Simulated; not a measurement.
## Charge state +1 of H_O in SiO2 (P3_121)

How does the lattice of SiO2 (P3_121) respond to H_O at charge +1, and which states lie at the filling edge? The model is a cell of 72 host atoms with 1 O taken out and 1 H put in.

Main program and level: unnamed code; plane-wave PAW DFT, r2SCAN; relaxation and single points of a defect supercell at fixed charge in a uniform background.

**1. Starting point**

The cell holds 72 atoms: 24 Si, 47 O and 1 H. Its edges and angles: a = 9.842 Å, b = 9.842 Å, c = 10.833 Å, α = 90.0°, β = 90.0°, γ = 120.0°. It derives from SiO2 (space group P3_121). Nearest the centre at fractional (0.293, 0.428, 0.559): H14 at 0.00 Å, Si10 at 1.61 Å, Si30 at 1.62 Å, O16 at 2.62 Å, O34 at 2.62 Å, O9 at 2.62 Å, O35 at 2.64 Å, O4 at 2.65 Å. The cell carries charge +1.

Screening for the image-charge correction: ε∞ = (2.49, 2.49, 2.52), ε0 = (4.64, 4.64, 4.86), computed on the host (DFPT, PBEsol, on the r2SCAN cell), and a cell off the functional's own equilibrium shifts the ionic part.

The cell's shortest repeat is 9.8 Å.

**2. Geometry, r2SCAN**

Each atom starts 0.05 Å or so off its site in a random direction. Forces are taken at one point at (¼, ¼, ¼). The cell holds 1 electron fewer than the neutral one, with a uniform background that keeps it neutral on the whole.

File qp1.relax/input.yaml:

```yaml
crystal:
  lattice:
    - [9.84220413, 0.0, 0.0]
    - [-4.92110207, 8.52359881, 0.0]
    - [0.0, 0.0, 10.83306953]
  atoms:
    - { symbol: Si, position: [0.26551436, 0.26551436, 0.0] }
    - { symbol: Si, position: [0.0, 0.23448564, 0.33333333] }
    - { symbol: Si, position: [0.23448564, 0.0, 0.16666667] }
    - { symbol: O, position: [0.13451903, 0.2066065, 0.39229212] }
    - { symbol: O, position: [0.2933935, 0.42791253, 0.05895878] }
    - { symbol: O, position: [0.07208747, 0.36548097, 0.22562545] }
    - { symbol: O, position: [0.2066065, 0.13451903, 0.10770788] }
    - { symbol: O, position: [0.36548097, 0.07208747, 0.27437455] }
    - { symbol: O, position: [0.42791253, 0.2933935, 0.44104122] }
    - { symbol: Si, position: [0.26551436, 0.26551436, 0.5] }
    - { symbol: Si, position: [0.0, 0.23448564, 0.83333333] }
    - { symbol: Si, position: [0.23448564, 0.0, 0.66666667] }
    - { symbol: O, position: [0.13451903, 0.2066065, 0.89229212] }
    - { symbol: H, position: [0.2933935, 0.42791253, 0.55895878] }
    - { symbol: O, position: [0.07208747, 0.36548097, 0.72562545] }
    - { symbol: O, position: [0.2066065, 0.13451903, 0.60770788] }
    - { symbol: O, position: [0.36548097, 0.07208747, 0.77437455] }
    - { symbol: O, position: [0.42791253, 0.2933935, 0.94104122] }
    - { symbol: Si, position: [0.26551436, 0.76551436, 0.0] }
    - { symbol: Si, position: [0.0, 0.73448564, 0.33333333] }
    - { symbol: Si, position: [0.23448564, 0.5, 0.16666667] }
    - { symbol: O, position: [0.13451903, 0.7066065, 0.39229212] }
    - { symbol: O, position: [0.2933935, 0.92791253, 0.05895878] }
    - { symbol: O, position: [0.07208747, 0.86548097, 0.22562545] }
    - { symbol: O, position: [0.2066065, 0.63451903, 0.10770788] }
    - { symbol: O, position: [0.36548097, 0.57208747, 0.27437455] }
    - { symbol: O, position: [0.42791253, 0.7933935, 0.44104122] }
    - { symbol: Si, position: [0.26551436, 0.76551436, 0.5] }
    - { symbol: Si, position: [0.0, 0.73448564, 0.83333333] }
    - { symbol: Si, position: [0.23448564, 0.5, 0.66666667] }
    - { symbol: O, position: [0.13451903, 0.7066065, 0.89229212] }
    - { symbol: O, position: [0.2933935, 0.92791253, 0.55895878] }
    - { symbol: O, position: [0.07208747, 0.86548097, 0.72562545] }
    - { symbol: O, position: [0.2066065, 0.63451903, 0.60770788] }
    - { symbol: O, position: [0.36548097, 0.57208747, 0.77437455] }
    - { symbol: O, position: [0.42791253, 0.7933935, 0.94104122] }
    - { symbol: Si, position: [0.76551436, 0.26551436, 0.0] }
    - { symbol: Si, position: [0.5, 0.23448564, 0.33333333] }
    - { symbol: Si, position: [0.73448564, 0.0, 0.16666667] }
    - { symbol: O, position: [0.63451903, 0.2066065, 0.39229212] }
    - { symbol: O, position: [0.7933935, 0.42791253, 0.05895878] }
    - { symbol: O, position: [0.57208747, 0.36548097, 0.22562545] }
    - { symbol: O, position: [0.7066065, 0.13451903, 0.10770788] }
    - { symbol: O, position: [0.86548097, 0.07208747, 0.27437455] }
    - { symbol: O, position: [0.92791253, 0.2933935, 0.44104122] }
    - { symbol: Si, position: [0.76551436, 0.26551436, 0.5] }
    - { symbol: Si, position: [0.5, 0.23448564, 0.83333333] }
    - { symbol: Si, position: [0.73448564, 0.0, 0.66666667] }
    - { symbol: O, position: [0.63451903, 0.2066065, 0.89229212] }
    - { symbol: O, position: [0.7933935, 0.42791253, 0.55895878] }
    - { symbol: O, position: [0.57208747, 0.36548097, 0.72562545] }
    - { symbol: O, position: [0.7066065, 0.13451903, 0.60770788] }
    - { symbol: O, position: [0.86548097, 0.07208747, 0.77437455] }
    - { symbol: O, position: [0.92791253, 0.2933935, 0.94104122] }
    - { symbol: Si, position: [0.76551436, 0.76551436, 0.0] }
    - { symbol: Si, position: [0.5, 0.73448564, 0.33333333] }
    - { symbol: Si, position: [0.73448564, 0.5, 0.16666667] }
    - { symbol: O, position: [0.63451903, 0.7066065, 0.39229212] }
    - { symbol: O, position: [0.7933935, 0.92791253, 0.05895878] }
    - { symbol: O, position: [0.57208747, 0.86548097, 0.22562545] }
    - { symbol: O, position: [0.7066065, 0.63451903, 0.10770788] }
    - { symbol: O, position: [0.86548097, 0.57208747, 0.27437455] }
    - { symbol: O, position: [0.92791253, 0.7933935, 0.44104122] }
    - { symbol: Si, position: [0.76551436, 0.76551436, 0.5] }
    - { symbol: Si, position: [0.5, 0.73448564, 0.83333333] }
    - { symbol: Si, position: [0.73448564, 0.5, 0.66666667] }
    - { symbol: O, position: [0.63451903, 0.7066065, 0.89229212] }
    - { symbol: O, position: [0.7933935, 0.92791253, 0.55895878] }
    - { symbol: O, position: [0.57208747, 0.86548097, 0.72562545] }
    - { symbol: O, position: [0.7066065, 0.63451903, 0.60770788] }
    - { symbol: O, position: [0.86548097, 0.57208747, 0.77437455] }
    - { symbol: O, position: [0.92791253, 0.7933935, 0.94104122] }
  host:
    repeats: [2, 2, 2]
    atoms:
      - { symbol: Si, position: [0.53102872, 0.53102872, 0.0] }
      - { symbol: Si, position: [0.0, 0.46897128, 0.66666667] }
      # ... 7 more atoms of the perfect host
total_charge: 1
basis:
  ecutwfc: 500
  xc_grid: 2
hamiltonian:
  xc: r2scan
  pseudopotentials: { kind: paw, paw: { folder: soft_1 } }
kpoints:
  mp_grid: { grid: [1, 1, 1], shift: [0.25, 0.25, 0.25] }
scf:
  occupations: { method: fixed }
  max_iter: 60
output:
  forces: true
  charged_corrections:
    epsilon: [2.49, 2.49, 2.52]
    static_epsilon: [4.64, 4.64, 4.86]
    defect_position: [0.293394, 0.427913, 0.558959]
relax:
  f_tol: 0.02
  max_steps: 80
  random_displacement: { amplitude: 0.05, seed: 5509 }
checkpoint:
  write: "../qp1.relax.run"
  compress: false
  write_wavefunctions: true
  write_every: 100000
```

Launch:

```
$ dft run input.yaml --threads 8 --pin off --max-ram 22609MiB --backend cpu --events-out ev --progress --plain --runs-dir out
```

Numbers of over 12 decimals in the logs are rounded to 6 here.

Output:

```text
[... repeated set-up lines and file paths are left out, and long positions are rounded to six places ...]
Engine: dft, aarch64-unknown-linux-gnu
Pseudopotentials: kind: paw
Pseudopotential: Si, paw, valence charge 4, recommended cutoff 500 eV (meta_gga), soft_1/Si.paw
Pseudopotential: O, paw, valence charge 6, recommended cutoff 500 eV (meta_gga), soft_1/O.paw
Pseudopotential: H, paw, valence charge 1, recommended cutoff 500 eV (meta_gga), soft_1/H.paw
Functional definition: r2SCAN
  parameter k0 = 0.174
  parameter k1 = 0.065
  parameter a1 = 4.9479
  exchange = r2scan_x(k0 = k0, k1 = k1, a1 = a1)
  correlation = r2scan_c
Crystal: 72 atoms, lattice volume = 908.797 Å³
Basis set: ecut = 500 eV, 23025 PW (Γ), exchange–correlation on 144×144×160 points (8 copies of the dense FFT grid, shifted against one another)
Bands: 261, of which v1, the nominal top of the filled ones, is band 189 counted from 1 (188 counted from 0)
Symmetry: 1 space group operations
k-points: 1
Non-local potential: Si, projectors of the file, l = 0: 2, l = 1: 2, l = 2: 1
Non-local potential: O, projectors of the file, l = 0: 2, l = 1: 2, l = 2: 1
Non-local potential: H, projectors of the file, l = 0: 2, l = 1: 1
PAW form: soft (Blöchl's): semilocal exchange-correlation on the pseudo side does not see the compensation charge
PAW frozen core: Si, regenerated for the run's functional (the file was generated under x = pbe(κ = 0.804, μ = 0.219515), c = pbe(β = 0.066725))
PAW frozen core: O, regenerated for the run's functional (the file was generated under x = pbe(κ = 0.804, μ = 0.219515), c = pbe(β = 0.066725))
PAW one-centre angular grid: Si, 302 points (default); XC on 160 Gauss nodes
PAW one-centre angular grid: O, 302 points (default); XC on 160 Gauss nodes
PAW one-centre angular grid: H, 302 points (default); XC on 160 Gauss nodes
Initial density: superposition of atomic densities (chi_scale 0.1, normalization cell, long waves kept (reshape's long-wave potential 0.25 eV rms))
Initial wavefunctions: pseudopotential atomic-orbital guess
Functional: x = r2scan, c = r2scan; τ floored in thin density (d = 2e-4 eV/Å³)
SCF iter   1: F=—  HF=-42201.145662 eV  |F-HF|=—  |Δ(HF+E_count)|=         —  Δρ=1.35e-1  dr2=1.51e2  dr2_τ=1.67e1  ethr=3.10e-3  ⟨swp⟩=6.0  Hψ=862  notcnv=0  defer=68
preconditioner: auto → Resta (q_TF=auto, 2.357 Å⁻¹)  ε∞=2.6  [insulator: Δε(μ)=5.902 eV  Ē_g=19.206 eV  n_scr=212 (ndim 8)  ℏωp=23.9 eV  f_vac=0.003  ε∞_Penn≈2.6]
SCF iter   2: F=—  HF=-42164.835345 eV  |F-HF|=—  |Δ(HF+E_count)|=    3.63e1  Δρ=4.49e-2  dr2=8.96e0  dr2_τ=3.13e0  ethr=3.10e-3  ⟨swp⟩=4.0  Hψ=609  notcnv=0  defer=70
SCF iter   3: F=—  HF=-42167.881096 eV  |F-HF|=—  |Δ(HF+E_count)|=    3.05e0  Δρ=2.22e-2  dr2=2.47e0  dr2_τ=1.76e-1  ethr=2.37e-3  ⟨swp⟩=2.0  Hψ=195  notcnv=0  defer=70
SCF iter   4: F=—  HF=-42168.353901 eV  |F-HF|=—  |Δ(HF+E_count)|=   4.73e-1  Δρ=3.02e-3  dr2=5.67e-2  dr2_τ=8.27e-3  ethr=6.55e-4  ⟨swp⟩=3.0  Hψ=339  notcnv=0  defer=70
SCF iter   5: F=—  HF=-42168.355154 eV  |F-HF|=—  |Δ(HF+E_count)|=   1.25e-3  Δρ=1.14e-3  dr2=8.33e-3  dr2_τ=1.14e-3  ethr=1.50e-5  ⟨swp⟩=4.0  Hψ=463  notcnv=0  defer=70
SCF iter   6: F=—  HF=-42168.359003 eV  |F-HF|=—  |Δ(HF+E_count)|=   3.85e-3  Δρ=2.49e-4  dr2=5.16e-4  dr2_τ=4.92e-5  ethr=2.20e-6  ⟨swp⟩=2.0  Hψ=384  notcnv=0  defer=70
SCF iter   7: F=—  HF=-42168.359489 eV  |F-HF|=—  |Δ(HF+E_count)|=   4.86e-4  Δρ=1.16e-4  dr2=9.12e-5  dr2_τ=1.04e-5  ethr=1.36e-7  ⟨swp⟩=2.0  Hψ=384  notcnv=0  defer=70
SCF iter   8: F=-42168.359497 eV  HF=-42168.359493 eV  |F-HF|=3.20e-6  |Δ(HF+E_count)|=   4.87e-6  Δρ=2.72e-5  dr2=5.14e-6  dr2_τ=5.55e-7  ethr=2.65e-9  ⟨swp⟩=3.0  Hψ=978  notcnv=0
SCF 1 converged in 8 iterations: F = -42168.359497 eV  dr2 = 5.14e-6
  greatest PAW one-centre occupation: 0.872 electrons in one spin orbital (limit 2), on the O atom at site 68 (counted from 0), in its partial waves of l = 0
relax step   1: F+E_penalty+E_count = -42168.35949661 eV  Δ(F+E_penalty+E_count) = +0.000e0 eV  max|allowed force component| = 3.727e0 eV/Å  Δτ_max = 0.0000 Å  (8 SCF iters, dr2 threshold 1.00e-5 eV, accepted)
[... the SCF cycles and remarks between the steps are left out from here to the last step ...]
relax step   2: F+E_penalty+E_count = -42170.27766706 eV  Δ(F+E_penalty+E_count) = -1.918e0 eV  max|allowed force component| = 2.642e0 eV/Å  Δτ_max = 0.0735 Å  (6 SCF iters, dr2 threshold 1.00e-4 eV, accepted)
relax step   3: F+E_penalty+E_count = -42171.57900474 eV  Δ(F+E_penalty+E_count) = -1.301e0 eV  max|allowed force component| = 1.002e0 eV/Å  Δτ_max = 0.2000 Å  (6 SCF iters, dr2 threshold 1.00e-4 eV, accepted)
relax step   4: F+E_penalty+E_count = -42171.69323701 eV  Δ(F+E_penalty+E_count) = -1.142e-1 eV  max|allowed force component| = 1.327e-1 eV/Å  Δτ_max = 0.0993 Å  (6 SCF iters, dr2 threshold 1.00e-4 eV, accepted)
relax step   5: F+E_penalty+E_count = -42171.69829031 eV  Δ(F+E_penalty+E_count) = -5.053e-3 eV  max|allowed force component| = 9.225e-2 eV/Å  Δτ_max = 0.0427 Å  (7 SCF iters, dr2 threshold 1.10e-6 eV, accepted)
relax step   6: F+E_penalty+E_count = -42171.70417646 eV  Δ(F+E_penalty+E_count) = -5.886e-3 eV  max|allowed force component| = 2.988e-2 eV/Å  Δτ_max = 0.0198 Å  (7 SCF iters, dr2 threshold 5.32e-7 eV, accepted)
SCF iter   1: F=—  HF=-42171.701843 eV  |F-HF|=—  |Δ(HF+E_count)|=         —  Δρ=8.64e-4  dr2=4.49e-3  dr2_τ=5.38e-2  ethr=1.26e-5  ⟨swp⟩=5.0  Hψ=582  notcnv=0  defer=70
SCF iter   2: F=—  HF=-42171.704437 eV  |F-HF|=—  |Δ(HF+E_count)|=   2.59e-3  Δρ=5.21e-4  dr2=1.74e-3  dr2_τ=7.31e-5  ethr=1.19e-6  ⟨swp⟩=2.0  Hψ=451  notcnv=0  defer=70
SCF iter   3: F=—  HF=-42171.704192 eV  |F-HF|=—  |Δ(HF+E_count)|=   2.46e-4  Δρ=1.95e-4  dr2=2.25e-4  dr2_τ=3.41e-5  ethr=4.61e-7  ⟨swp⟩=2.0  Hψ=380  notcnv=0  defer=70
SCF iter   4: F=—  HF=-42171.704166 eV  |F-HF|=—  |Δ(HF+E_count)|=   2.60e-5  Δρ=8.75e-5  dr2=3.72e-5  dr2_τ=3.53e-6  ethr=5.94e-8  ⟨swp⟩=2.0  Hψ=311  notcnv=0  defer=64
SCF iter   5: F=—  HF=-42171.704905 eV  |F-HF|=—  |Δ(HF+E_count)|=   7.39e-4  Δρ=2.98e-5  dr2=6.76e-6  dr2_τ=1.01e-6  ethr=9.84e-9  ⟨swp⟩=2.0  Hψ=378  notcnv=0  defer=64
SCF iter   6: F=—  HF=-42171.704904 eV  |F-HF|=—  |Δ(HF+E_count)|=   1.29e-6  Δρ=9.21e-6  dr2=6.33e-7  dr2_τ=1.91e-8  ethr=1.79e-9  ⟨swp⟩=2.0  Hψ=325  notcnv=0  defer=64
SCF iter   7: F=-42171.704904 eV  HF=-42171.704904 eV  |F-HF|=2.72e-8  |Δ(HF+E_count)|=   2.01e-7  Δρ=2.54e-6  dr2=4.63e-8  dr2_τ=4.07e-9  ethr=2.65e-11  ⟨swp⟩=3.0  Hψ=983  notcnv=0
SCF 7 converged in 7 iterations: F = -42171.704904 eV  dr2 = 4.63e-8
relax step   7: F+E_penalty+E_count = -42171.70490364 eV  Δ(F+E_penalty+E_count) = -7.272e-4 eV  max|allowed force component| = 1.264e-2 eV/Å  Δτ_max = 0.0102 Å  (7 SCF iters, accepted)
NSCF: frozen V_eff on 1 k-points
the band table was solved once a step of the walk had ended and its energy, with any forces and stress, was formed, with the checks that follow a solve (1377 applications of the Hamiltonian). They found nothing against the state; [...]
iter 1 solved again at ethr=1.24e-11 eV; its pass at ethr=3.10e-3 eV (dr2=4.67e-8 eV) is discarded
SCF iter   1: F=—  HF=-42171.704904 eV  |F-HF|=—  |Δ(HF+E_count)|=         —  Δρ=2.54e-6  dr2=4.63e-8  dr2_τ=4.07e-9  ethr=1.24e-11  ⟨swp⟩=1.0  Hψ=728  notcnv=0
SCF iter   2: F=-42171.704904 eV  HF=-42171.704904 eV  |F-HF|=1.32e-9  |Δ(HF+E_count)|=   1.06e-8  Δρ=8.42e-7  dr2=7.07e-9  dr2_τ=6.29e-10  ethr=1.22e-11  ⟨swp⟩=4.0  Hψ=769  notcnv=0
SCF 8 converged in 2 iterations: F = -42171.704904 eV  dr2 = 7.07e-9
NSCF: frozen V_eff on 1 k-points
the band table was solved once a step of the walk had ended and its energy, with any forces and stress, was formed, with the checks that follow a solve (928 applications of the Hamiltonian). They found nothing against the state; [...]
SCF converged after 2 iterations
Free energy (F): -42171.704904 eV
Harris-Foulkes:  -42171.704904 eV  (|F-HF|=1.32e-9)
Internal energy: -42171.704904 eV  (E = F + TS)
E sigma→0 (E₀):  -42171.704904 eV
Fermi energy:    1.969705 eV
--- Per-component energies (eV) ---
  E_band       = -1937.959242
  E_kinetic    = 9225.765164
  E_local      = -23266.159393  (includes V_loc(G=0)·N_el)
  E_nonlocal   = 2936.881116
  E_hartree    = 8562.645422
  E_xc         = -4648.967940
  E_vxc        = -6118.417541  (∫ρ·V_xc dr)
  E_paw        = -20238.269037  (= ΣΔE_a)
  E_vpaw       = -2223.780255  (= ΣTr[D̂ρ^β])
  E_aug_tail   = 0.013330  (compensation charges beyond the density's cutoff)
  E_vtau       = 382.447692  (kinetic-family band-sum trace: ∫τ·v_τ [+ j·A + Jᵃ·Aᵃ] dr)
  E_ewald      = -14740.277939
  E_core_change = -3.335627  (= ΣΔE_core)
  E_smearing   = -0.000000  (= −TS)
  E_closure    = -0.000000  (closes the sum)
  E_deformation_potential = 11.775856  (in the stress; not in F)
  Σ components = -42171.704904   (vs F -42171.704904, Δ=0.00e0)
--- Forces (eV/Å), atoms counted from 1 ---
  atom   1  Si     0.00211194    -0.00178108    -0.00139332
  atom   2  Si    -0.00062705     0.00288078    -0.00829079
  [... 1 atom left out ...]
  atom   4  O      0.00279072     0.00161170     0.00199950
  [... 4 atoms left out ...]
  atom   9  O      0.00004915    -0.00230676     0.00010710
  atom  10  Si     0.00902941    -0.00782259    -0.00552626
  [... 3 atoms left out ...]
  atom  14  H     -0.01086445     0.00809565     0.01252762
  atom  15  O      0.00843635     0.00418376    -0.01147658
  atom  16  O     -0.00662133     0.00352069    -0.00240242
  [... 9 atoms left out ...]
  atom  26  O      0.00170917     0.00244683     0.00195431
  [... 3 atoms left out ...]
  atom  30  Si    -0.00237961    -0.00011320     0.01002586
  [... 3 atoms left out ...]
  atom  34  O      0.00022878     0.00402978    -0.00026172
  atom  35  O     -0.00329328    -0.00255273    -0.00198722
  [... 37 atoms left out ...]
  max |Σ_I F_I| component: 1.14e-3 eV/Å
--- Charged-cell corrections in eV (Makov–Payne, q = +1.000 e, ε = [4.640, 4.640, 4.860]) ---
  F (periodic)     = -42171.704904  (uncorrected; the corrections below are reported, never added to it)
  E_corr1          = +0.447975  (monopole, q²α_M/2ε̄L, of the cell on which ε is isotropic)
  F Makov-Payne    = -42171.256929  (F + E_corr1; no measured alignment; for a localised charge, not one spread in a band: unchecked)
  no potential alignment in this run, which stands beside a crystal: run the host's input off dft write-host-input, and read the two finished runs by dft place-levels (neither reads a slab, a wire or a sheet, whose cell leaves a vacuum)
--- Band table (eV) ---
  k-point 0: bands = ["-18.3658", "-18.2526", "-18.0874", "-18.0536", [... 253 left out ...] "14.7913", "14.8513", "14.8988", "14.9519"]
--- Relaxed structure (7 steps of the walk, 7 accepted, 0 SCFs on fresh bases) ---
  F+E_penalty+E_count = -42171.70490364 eV   max|allowed force component| = 1.264e-2 eV/Å
  atoms:
    - { symbol: Si, position: [0.266289, 0.266308, 0.001011] }
    - { symbol: Si, position: [-0.004489, 0.240379, 0.332377] }
    [... 1 atom left out ...]
    - { symbol: O, position: [0.131337, 0.218726, 0.400029] }
    [... 4 atoms left out ...]
    - { symbol: O, position: [0.428101, 0.301518, 0.438455] }
    - { symbol: Si, position: [0.263115, 0.254195, 0.498489] }
    [... 3 atoms left out ...]
    - { symbol: H, position: [0.293713, 0.413367, 0.569544] }
    - { symbol: O, position: [0.074055, 0.355708, 0.720073] }
    - { symbol: O, position: [0.210016, 0.132118, 0.608701] }
    [... 9 atoms left out ...]
    - { symbol: O, position: [0.365963, 0.573954, 0.274979] }
    [... 3 atoms left out ...]
    - { symbol: Si, position: [0.233107, 0.499082, 0.672807] }
    [... 3 atoms left out ...]
    - { symbol: O, position: [0.212185, 0.618986, 0.590119] }
    - { symbol: O, position: [0.371701, 0.569882, 0.770304] }
    [... 37 atoms left out ...]
```

It took 77 s on 8 threads of Arm Neoverse V2, shared host; peak memory 2.1 GiB; 9.5 min of CPU time.

Relaxation path:

```
step  energy less that of the first step (eV)  largest force component (eV/Å)
   1                                   0.0000                          3.7271
   2                                  -1.9182                          2.6418
   3                                  -3.2195                          1.0025
   4                                  -3.3337                          0.1327
   5                                  -3.3388                          0.0923
   6                                  -3.3447                          0.0299
   7                                  -3.3454                          0.0126
```

The atoms that moved most (Å, from the sites as typed, ahead of the random displacement, the mean shift of all atoms taken out):

```
atom      dx      dy      dz  length
 O34   0.129  -0.138  -0.183   0.264
 H14   0.073  -0.130   0.122   0.192
  O4  -0.093   0.098   0.091   0.163
 O15   0.066  -0.089  -0.053   0.123
 O32   0.028  -0.086   0.076   0.119
Si10   0.030  -0.102  -0.009   0.107
 O45  -0.074   0.053  -0.019   0.093
 Si2  -0.075   0.045  -0.003   0.087
```

The largest force component ends at 0.0126 eV/Å, within the tolerance of 0.02 eV/Å. The energy fell by 3.35 eV, counted from the randomly displaced start.

Neighbours of H14 at the end:

```
atom  distance (Å)
Si10         1.633
Si30         1.680
 O16         2.498
 O34         2.532
 O15         2.535
  O9         2.537
 O35         2.551
  O4         2.556
```

(Part 1 of 2 ends here.)

[Logs are printed without paths, hosts, clocks, repeated set-up lines and the standing remarks that a program may print on its own settings, such as how far it seeks lower states.]

[Hosts, paths, dates, database ids (printed as entryN), source tags and the programs' standing remarks are cut or masked in the printed files.]

[A defect's name tells the site on which it was built; relaxed atoms can leave that site.]

[For some hosts the program warned that the k-mesh of the response run may be too coarse for force constants and the static dielectric constant; such warnings are not shown here.]
